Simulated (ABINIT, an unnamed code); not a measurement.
# KI (Fm-3m): one GW calculation in two programs, part 2 of 2

Aim: repeat a many-body step on KI (Fm-3m) in a second program.

ABINIT 10.8.3 and the unnamed code; PBE and many-body steps on it, plane waves. Known limits of the many-body steps: not at the basis limit; no spin-orbit coupling.

So far. Step 3 (Screening, 4×4×4 mesh, 258 bands, screening to 247.6 eV): Local fields lower ε∞ by 19 %. Step 4 (ABINIT, norm-conserving, Godby-Needs plasmon pole): The gap on the mesh goes from 3.96 eV to 6.07 eV, a correction of +2.10 eV.

## Step 6: ABINIT, norm-conserving, contour deformation

This step: G0W0 on PBE, plane waves, norm-conserving pseudopotentials.

run.abi reads:

```
acell 3*1.0 Angstrom
rprim 
  0.000000000000 3.532775000000 3.532775000000
  3.532775000000 0.000000000000 3.532775000000
  3.532775000000 3.532775000000 -0.000000000000
ntypat 2
znucl 19 53
natom 2
typat 1 2
xred 
  0.000000000000 0.000000000000 0.000000000000
  0.500000000000 0.500000000000 0.500000000000
pp_dirpath "pseudos"
pseudos "K.upf, I.upf"
ecut 33
ngkpt 4 4 4
nshiftk 1
shiftk 0 0 0
kptopt 1
chksymbreak 0
istwfk *1
occopt 1
irdwfk 1
optdriver 4
nband 258
gwcalctyp 2
ecutsigx 33
symsigma 1
nkptgw 1
kptgw 
  0.0000000000 0.0000000000 0.0000000000
bdgw 
  6 12
ecuteps 9.1
irdscr 1
gwmem 01
indata_prefix "in"
outdata_prefix "out"
tmpdata_prefix "tmp"
```

Run with:

```sh
OMP_NUM_THREADS=1 mpirun -n 4 abinit run.abi > log
```

Numbers of over 12 decimals in the logs are rounded to 6 here.

The program printed:

```text
.Version 10.8.3 of ABINIT. v10.8.2 released Aug 2026.

 Symmetries : space group Fm -3 m (#225); Bravais cF (face-center cubic)
[... echo of the input left out ...]
== DATASET  1 ==================================================================
-   mpi_nproc: 4, omp_nthreads: 1 (-1 if OMP is not activated)

--- !DatasetInfo
iteration_state: {dtset: 1, }
dimensions: {natom: 2, nkpt: 8, mband: 258, nsppol: 1, nspinor: 1, nspden: 1, mpw: 5434, }
cutoff_energies: {ecut:  33.0, pawecutdg:  -1.0, }
electrons: {nelect:   1.60000000E+01, charge:   0.00000000E+00, occopt:   1.00000000E+00, tsmear:   1.00000000E-02, }

 SIGMA: Calculation of the GW corrections

 Based on a program developped by R.W. Godby, V. Olevano, G. Onida, and L. Reining.
 Incorporated in ABINIT by V. Olevano, G.-M. Rignanese, and M. Torrent.
.Using double precision arithmetic ; gwpc =  8

[... cell and pseudopotentials left out ...]
--------------------------------------------------------------------------------

 ==== K-mesh for the wavefunctions ====
 Number of points in the irreducible wedge :     8
[... list of points left out ...]
 Together with 48 symmetry operations and time-reversal symmetry
 yields    64 points in the full Brillouin Zone.

 ==== Q-mesh for screening function ====
 Number of points in the irreducible wedge :     8
[... list of points left out ...]
 Together with 48 symmetry operations and time-reversal symmetry
 yields    64 points in the full Brillouin Zone.

 vcoul_init : cutoff-mode = AUXILIARY_FUNCTION
 q-points for optical limit:   1
     1)      0.000010    0.000020    0.000030
 setmesh: FFT mesh size selected  =    50x   50x   50
          total number of points  =       125000

 Number of electrons calculated from density =   16.0000; Expected =   16.0000
[...]
number of symmetry operations                      48
 number of k-points in BZ                           64
 number of q-points in BZ                           64
 number of frequencies for dSigma/dE                 9
 frequency step for dSigma/dE [eV]                0.25
 number of omega for Sigma on real axis              0
 max omega for Sigma on real axis  [eV]           0.00
 zcut for avoiding poles [eV]                     0.10

 EPSILON^-1 parameters (SCR file):
 dimension of the eps^-1 matrix on file            749
 dimension of the eps^-1 matrix used               749
 number of plane-waves for wavefunctions          5329
 number of bands                                   258
 number of q-points in IBZ                           8
 number of frequencies                              24
 number of real frequencies                         16
 number of imag frequencies                          8

 matrix elements of self-energy operator (all in [eV])

 Perturbative Calculation

--- !SelfEnergy_ee
iteration_state: {dtset: 1, }
kpoint     : [   0.000,    0.000,    0.000, ]
spin       : 1
KS_gap     :    3.962
QP_gap     :    6.012
Delta_QP_KS:    2.050
data: !SigmaeeData |
     Band     E0 <VxcDFT>   SigX SigC(E0)      Z dSigC/dE  Sig(E)    E-E0       E
        6   0.119 -11.176 -14.233   1.088   0.796  -0.257 -12.743  -1.567  -1.448
        6   0.000   0.000   0.000   0.000   0.000   0.000   0.000   0.000   0.000
        7   0.119 -11.176 -14.233   1.088   0.796  -0.257 -12.743  -1.567  -1.448
[...]
12   6.624  -7.766  -3.475  -3.054   0.832  -0.201  -6.737   1.029   7.653
       12   0.000   0.000   0.000   0.000   0.000   0.000   0.000   0.000   0.000

== END DATASET(S) ==============================================================
================================================================================

 -outvars: echo values of variables after computation  --------
           etotal      0.0000000000E+00
            nband         258
             nkpt           8
          spgroup         225
 [... the other variables as echoed above ...]

 Calculation completed.
```

This step gave:

* G0W0 gap on the points computed: 6.012 eV
* starting gap on the mesh: 3.962 eV
* k of the valence top: 0, 0, 0
* k of the conduction bottom: 0, 0, 0
* Z at the valence top: 0.796
* Z at the conduction bottom: 0.843
* least direct G0W0 gap on the computed points: 6.012 eV

Against G0W0 in ABINIT (4×4×4 mesh, 258 bands, screening to 247.6 eV, Godby-Needs plasmon pole), the gap moves by −0.055 eV.

## Step 7: unnamed code, norm-conserving, Godby-Needs plasmon pole

This step: unnamed code; G0W0 on PBE, plane waves, norm-conserving pseudopotentials.

G0W0 replaces the xc potential by the self-energy, built once from these orbitals. Only a window of levels is corrected, while the sums run over the empty bands that the input names.

input.yaml reads:

```yaml
crystal:
  lattice:
    - [0.0, 3.532775, 3.532775]
    - [3.532775, 0.0, 3.532775]
    - [3.532775, 3.532775, 0.0]
  atoms:
    - { symbol: K, position: [0.0, 0.0, 0.0] }
    - { symbol: I, position: [0.5, 0.5, 0.5] }
kpoints:
  mp_grid: { grid: [4, 4, 4] }
hamiltonian:
  xc: pbe
  pseudopotentials: { kind: nc, accuracy: standard }
scf:
  occupations: { method: fixed }
gw:
  n_empty_bands: 250
  ecut_chi: 247.62
  qp_bands: [v2, c2]
  qp_kpoints: [[0.0, 0.0, 0.0]]
  screening: { model: godby_needs }
  pair_densities: pseudo
  plasmon_pole_fit_frequency: 15.8172
basis:
  ecutwfc: 897.98
```

Run with:

```sh
dft run input.yaml --threads 4 --pin off --max-ram 14745MiB --backend cpu --events-out ev --progress --plain --runs-dir out
```

The program printed:

```text
Warning: basis.ecutwfc = 897.98 eV is below the records' recommended 1006.821291 eV, and the density's cutoff is lower with it unless basis.ecutrho_ratio is high enough to keep the records' density cutoff: compare with a run at a higher cutoff
Engine: dft, aarch64-unknown-linux-gnu
Pseudopotentials: kind: nc
Pseudopotential: K, nc, valence charge 9, recommended cutoff 1006.821291 eV (normal), K.nc.paw (PseudoDojo's, or run here from an input of PseudoDojo's; its table is named by hamiltonian.pseudopotentials.accuracy)
Pseudopotential: I, nc, valence charge 7, recommended cutoff 952.398519 eV (normal), I.nc.paw (PseudoDojo's, or run here from an input of PseudoDojo's; its table is named by hamiltonian.pseudopotentials.accuracy)
Functional definition: PBE
  parameter kappa = 0.804
  parameter beta = 0.066725
  exchange = pbe_x(kappa = kappa, mu = beta*pi^2/3)
  correlation = pbe_c(beta = beta)
Crystal: 2 atoms, lattice volume = 88.182 Å³
Basis set: ecut = 897.98 eV, 5329 PW (Γ)
Bands: 12, of which v1, the nominal top of the filled ones, is band 8 counted from 1 (7 counted from 0)
Symmetry: 48 space group operations
Space group: Fm-3m (ITA 225), of the structure as read, at distance tolerance 4.5e-5 Å
k-points: 8 of 64
Non-local potential: K, projectors of the file, l = 0: 2, l = 1: 2, l = 2: 2
Non-local potential: I, projectors of the file, l = 0: 2, l = 1: 2, l = 2: 2, l = 3: 2
Initial density: superposition of atomic densities (chi_scale 0.1, normalization cell, long waves kept (reshape's long-wave potential 0.00 eV rms))
Initial wavefunctions: pseudopotential atomic-orbital guess
Functional: x = pbe(κ = 0.804, μ = 0.219515), c = pbe(β = 0.066725)
SCF iter   1: F=—  HF=-1173.362507 eV  |F-HF|=—  |Δ(HF+E_count)|=         —  Δρ=2.63e-2  dr2=1.00e0  ethr=3.10e-3  ⟨swp⟩=6.5  Hψ=625  notcnv=0  defer=12
preconditioner: auto → none  [insulator: Δε(μ)=3.212 eV  Ē_g=13.974 eV  n_scr=14 (ndim 8)  ℏωp=14.8 eV  f_vac=0.000  ε∞_Penn≈2.1]
SCF iter   2: F=—  HF=-1172.897074 eV  |F-HF|=—  |Δ(HF+E_count)|=   4.65e-1  Δρ=5.70e-3  dr2=4.60e-2  ethr=3.10e-3  ⟨swp⟩=3.9  Hψ=293  notcnv=0  defer=14
SCF iter   3: F=—  HF=-1172.894642 eV  |F-HF|=—  |Δ(HF+E_count)|=   2.43e-3  Δρ=2.80e-3  dr2=6.09e-3  ethr=2.88e-4  ⟨swp⟩=3.9  Hψ=188  notcnv=0  defer=15
SCF iter   4: F=—  HF=-1172.897754 eV  |F-HF|=—  |Δ(HF+E_count)|=   3.11e-3  Δρ=4.06e-4  dr2=2.81e-4  ethr=3.81e-5  ⟨swp⟩=3.0  Hψ=160  notcnv=0  defer=16
SCF iter   5: F=—  HF=-1172.897999 eV  |F-HF|=—  |Δ(HF+E_count)|=   2.45e-4  Δρ=8.83e-5  dr2=7.84e-6  ethr=1.76e-6  ⟨swp⟩=2.5  Hψ=156  notcnv=0  defer=14
SCF iter   6: F=-1172.898013 eV  HF=-1172.898013 eV  |F-HF|=1.73e-8  |Δ(HF+E_count)|=   1.38e-5  Δρ=7.39e-6  dr2=3.90e-8  ethr=6.25e-10  ⟨swp⟩=9.8  Hψ=869  notcnv=0
SCF 1 converged in 6 iterations: F = -1172.898013 eV  dr2 = 3.90e-8
NSCF: frozen V_eff on 8 k-points
G₀W₀ screening: q 1/8
[... further progress lines ...]
NSCF: frozen V_eff on 1 k-points
SCF converged after 6 iterations
Free energy (F): -1172.898013 eV
Harris-Foulkes:  -1172.898013 eV  (|F-HF|=1.73e-8)
Internal energy: -1172.898013 eV  (E = F + TS)
E sigma→0 (E₀):  -1172.898013 eV
Fermi energy:    1.381811 eV
--- Per-component energies (eV) ---
  E_band       = -131.094093
  E_kinetic    = 366.576813
  E_local      = -936.677752  (includes V_loc(G=0)·N_el)
  E_nonlocal   = 167.540628
  E_hartree    = 260.259258
  E_xc         = -283.322284
  E_vxc        = -249.051523  (∫ρ·V_xc dr)
  E_ewald      = -747.274675
  E_smearing   = -0.000000  (= −TS)
  E_closure    = -0.000000  (closes the sum)
  Σ components = -1172.898013   (vs F -1172.898013, Δ=0.00e0)
--- Band table (eV; the first three rows and the last of 8) ---
  k-point 0: bands = [... 4 lower, -9.1220, 1.3818, 1.3818, 1.3818, 5.3414, 7.8868, 7.8868, 7.8868]
  k-point 1: bands = [... 4 lower, -8.9797, 0.6228, 1.2055, 1.2055, 6.4371, 7.9586, 8.4952, 8.4952]
  k-point 2: bands = [... 4 lower, -8.8450, 0.0632, 1.0456, 1.0456, 6.9046, 9.0891, 9.5433, 9.5433]
  k-point 7: bands = [... 4 lower, -8.9207, 0.6553, 0.6553, 0.7829, 7.8512, 7.8512, 8.0253, 9.5620]
--- G₀W₀: ω_p = 15.8172 eV, 64 q-points, 250 empty bands' worth ---
  eigenvalues of the whole cell's RPA ε∞ on this k-mesh (on a slab, of 1 + 4πα/V) = 2.6402, 2.6402, 2.6402; static W/v taken at q = 0 is 0.378765
  GN-PPA: 10149600/38761123 pairs with Re ω̃² < 0 across q-mesh
  bands read: the sum over 258 bands ends inside a degenerate multiplet in 3 slots, whose members it reads at an even weight; the widest, k=1: bands 258 to 259 (counted from 1) at 1/2 each
    ik  band        ε_KS         Σx   Σc(E_QP)       V_xc       Z   E_QP_lin       E_QP  E_QP is
     0     7      1.3818   -14.3257     1.4866   -11.1764  0.8048    -0.3034    -0.2808  root
     0     8      1.3818   -14.3257     1.4866   -11.1764  0.8048    -0.3034    -0.2808  root
     0     9      5.3414    -2.9347    -3.0211    -6.4124  0.8490     5.7995     5.7980  root
     0    10      7.8868    -3.4763    -3.2879    -7.7668  0.8407     8.8972     8.8894  root
```

Wall time 39 s (4 threads); peak memory 1.8 GiB; 2.4 min of CPU time.

Numbers from this step:

| Property | Result |
| --- | --- |
| G0W0 gap on the points computed | 6.079 eV |
| starting gap on the mesh | 3.960 eV |
| Z at the valence top | 0.8048 |
| Z at the conduction bottom | 0.8490 |
| k of the valence top | 0, 0, 0 |
| k of the conduction bottom | 0, 0, 0 |
| gap by the linearised equation | 6.103 eV |

Against G0W0 in ABINIT (4×4×4 mesh, 258 bands, screening to 247.6 eV, Godby-Needs plasmon pole), the gap moves by +0.012 eV.

## Step 8: unnamed code, PAW, contour deformation

This step: G0W0 on PBE, plane waves, PAW.

input.yaml, the sections that differ from step 7:

```yaml
hamiltonian:
  xc: pbe
gw:
  n_empty_bands: 250
  ecut_chi: 247.62
  qp_bands: [v2, c2]
  qp_kpoints: [[0.0, 0.0, 0.0]]
  screening: { model: contour_deformation }
# crystal, kpoints, scf: as in step 7
# basis: removed
```

The program printed:

```text
[...]
Crystal: 2 atoms, lattice volume = 88.182 Å³
Basis set: ecut = 420 eV, 1759 PW (Γ)
Bands: 17, of which v1, the nominal top of the filled ones, is band 13 counted from 1 (12 counted from 0)
Symmetry: 48 space group operations
[...]
k-points: 8 of 64
[...]
SCF iter   1: F=—  HF=-9053.689555 eV  |F-HF|=—  |Δ(HF+E_count)|=         —  Δρ=2.60e-4  dr2=7.32e-5  ethr=1.77e-3  ⟨swp⟩=5.4  Hψ=632  notcnv=0  defer=13
[...]
SCF iter   6: F=-9053.689078 eV  HF=-9053.689078 eV  |F-HF|=3.74e-8  |Δ(HF+E_count)|=   2.62e-8  Δρ=4.21e-6  dr2=3.32e-8  ethr=3.37e-10  ⟨swp⟩=5.9  Hψ=727  notcnv=0
SCF 1 converged in 6 iterations: F = -9053.689078 eV  dr2 = 3.32e-8
[...]
NSCF: frozen V_eff on 8 k-points
G₀W₀ screening: q 1/8
[... further progress lines ...]
[...]
SCF converged after 6 iterations
Free energy (F): -9053.689078 eV
[...]
Internal energy: -9053.689078 eV  (E = F + TS)
E sigma→0 (E₀):  -9053.689078 eV
Fermi energy:    2.267639 eV
[...]
--- Band table (eV; the first three rows and the last of 8) ---
  k-point 0: bands = [... 9 lower, -8.2339, 2.2676, 2.2676, 2.2676, 6.2342, 8.7740, 8.7740, 8.7740]
  k-point 1: bands = [... 9 lower, -8.0914, 1.5091, 2.0914, 2.0914, 7.3291, 8.8465, 9.3824, 9.3824]
  k-point 2: bands = [... 9 lower, -7.9566, 0.9497, 1.9315, 1.9315, 7.7954, 9.9767, 10.4316, 10.4316]
  k-point 7: bands = [... 9 lower, -8.0325, 1.5417, 1.5417, 1.6690, 8.7387, 8.7387, 8.9137, 10.4549]
--- G₀W₀: contour deformation, 6 samples at zero and on the imaginary axis and 2 off it, 64 q-points, 250 empty bands' worth ---
[...]
0    12      2.2676   -17.3234     1.4846   -14.1827  0.8001     0.5710     0.6116  root
     0    13      2.2676   -17.3234     1.4846   -14.1827  0.8001     0.5710     0.6116  root
     0    14      6.2342    -4.3249    -3.0647    -7.8581  0.8463     6.7049     6.7027  root
     0    15      8.7740    -3.8696    -3.3296    -8.2146  0.8347     9.8022     9.7893  root
```

The job ended after 54 s (4 threads; peak memory 0.75 GiB; 3.5 min of CPU time).

Numbers from this step:

```
G0W0 gap on the points computed : 6.091 eV
starting gap on the mesh        : 3.967 eV
Z at the valence top            : 0.8001
Z at the conduction bottom      : 0.8463
k of the valence top            : 0, 0, 0
k of the conduction bottom      : 0, 0, 0
gap by the linearised equation  : 6.134 eV
```

Against G0W0 in ABINIT (4×4×4 mesh, 258 bands, screening to 247.6 eV, contour deformation), the gap moves by +0.079 eV.

## Step 9: unnamed code, norm-conserving, contour deformation

This step: G0W0 on PBE, plane waves, norm-conserving pseudopotentials.

input.yaml, as its differences from that of step 8:

```diff
@@ -12,2 +12,3 @@
   xc: pbe
+  pseudopotentials: { kind: nc, accuracy: standard }
 scf:
@@ -20 +21,4 @@
   screening: { model: contour_deformation }
+  pair_densities: pseudo
+basis:
+  ecutwfc: 897.98
```

The program printed:

```text
[...]
Crystal: 2 atoms, lattice volume = 88.182 Å³
Basis set: ecut = 897.98 eV, 5329 PW (Γ)
Bands: 12, of which v1, the nominal top of the filled ones, is band 8 counted from 1 (7 counted from 0)
Symmetry: 48 space group operations
[...]
k-points: 8 of 64
[...]
k-point 7: bands = [... 4 lower, -8.9207, 0.6553, 0.6553, 0.7829, 7.8512, 7.8512, 8.0253, 9.5620]
[...]
0     7      1.3818   -14.3257     1.4757   -11.1764  0.7947    -0.3331    -0.2918  root
     0     8      1.3818   -14.3257     1.4757   -11.1764  0.7947    -0.3331    -0.2918  root
     0     9      5.3414    -2.9347    -3.0494    -6.4124  0.8440     5.7715     5.7698  root
     0    10      7.8868    -3.4763    -3.3293    -7.7668  0.8324     8.8594     8.8480  root
[key lines of the parts left out:]
SCF converged after 6 iterations
Free energy (F): -1172.898013 eV
Fermi energy:    1.381811 eV
```

The job ended after 50 s (4 threads; peak memory 1.1 GiB; 3.2 min of CPU time).

This step gave:

* G0W0 gap on the points computed: 6.062 eV
* starting gap on the mesh: 3.960 eV
* k of the valence top: 0, 0, 0
* k of the conduction bottom: 0, 0, 0
* gap by the linearised equation: 6.105 eV

Against G0W0 in ABINIT (4×4×4 mesh, 258 bands, screening to 247.6 eV, contour deformation), the gap moves by +0.050 eV.

## Step 10: Side by side

Times are wall times on the hardware named with each run, good to a factor of about two. A run's time includes the screening step that it read.

```
                                              run   mesh  bands  screening cutoff (eV)  DFT gap (eV)  gap on the mesh (eV)  direct (eV)  ε∞ used     time
ABINIT, norm-conserving, Godby-Needs plasmon pole  4×4×4    258                  247.6         3.962                 6.067        6.067     2.66        -
     ABINIT, norm-conserving, contour deformation  4×4×4    258                  247.6         3.962                 6.012        6.012     2.67        -
unnamed code, norm-conserving, Godby-Needs plasmon pole  4×4×4    258                 247.62         3.960                 6.079            -     2.64     39 s
                unnamed, PAW, contour deformation  4×4×4    263                 247.62         3.967                 6.091            -     2.64     54 s
    unnamed, norm-conserving, contour deformation  4×4×4    258                 247.62         3.960                 6.062            -     2.64     50 s
```

## Step 11: Outcome

| Property | Result |
| --- | --- |
| ABINIT, norm-conserving, Godby-Needs plasmon pole | 6.067 eV |
| ABINIT, norm-conserving, contour deformation | 6.012 eV |
| unnamed code, norm-conserving, Godby-Needs plasmon pole | 6.079 eV |
| unnamed code, PAW, contour deformation | 6.091 eV |
| unnamed code, norm-conserving, contour deformation | 6.062 eV |
| known limits | not at the basis limit; no spin-orbit coupling |

In words: unnamed code, norm-conserving, Godby-Needs plasmon pole lies +0.012 eV from ABINIT, norm-conserving, Godby-Needs plasmon pole; the starts differ by −0.003 eV and the shifts by +0.014 eV. The unnamed code solves the quasiparticle equation for its root while ABINIT linearises it; linearised, the unnamed code gives 6.103 eV, +0.036 eV from ABINIT. The unnamed code, PAW, contour deformation lies +0.079 eV from ABINIT, norm-conserving, contour deformation; the starts differ by +0.004 eV and the shifts by +0.075 eV. The unnamed code solves the quasiparticle equation for its root while ABINIT linearises it; linearised, the unnamed code gives 6.134 eV, +0.122 eV from ABINIT. The unnamed code, norm-conserving, contour deformation lies +0.050 eV from ABINIT, norm-conserving, contour deformation; the starts differ by −0.003 eV and the shifts by +0.052 eV. The unnamed code solves the quasiparticle equation for its root while ABINIT linearises it; linearised, the unnamed code gives 6.105 eV, +0.093 eV from ABINIT. Rows with PAW differ in potentials and in the treatment of core-valence exchange; only pairs with norm-conserving files and the same frequency model test the programs themselves. The unnamed code builds its density on the GW mesh itself and its time holds the whole chain; ABINIT read a density from a denser mesh. Bands and cutoff are finite, so the gap is not at the basis limit. The miss can reach some tenths of an eV and take either sign; the mesh is an error of its own. In the G0W0 runs levels were corrected at 1 k point alone, so a gap called «on the mesh» is the least over those, and an edge elsewhere would be missed. The many-body steps are scalar-relativistic: spin-orbit coupling is not in them.

[Paths, hosts, dates, memory and timing lines, banners, echoed tables and standing remarks are left out of the program output.]

[Logs are printed without paths, hosts, clocks, repeated set-up lines and the standing remarks that a program may print on its own settings, such as how far it seeks lower states.]

[Runs of the session that timed out or met a known fault of the program may be left out.]

[Hosts, paths, dates, database ids (printed as entryN), source tags and the programs' standing remarks are cut or masked in the printed files.]

[G0W0 gaps are taken among the corrected bands and points alone; a level outside them can change the order at an edge.]

[Where the unnamed code stands beside ABINIT at settings called matched, ABINIT's density can come from a denser mesh and the files from another edition; pairs whose starting gaps differed by over 0.03 eV were left out, so agreement reads better than it is.]
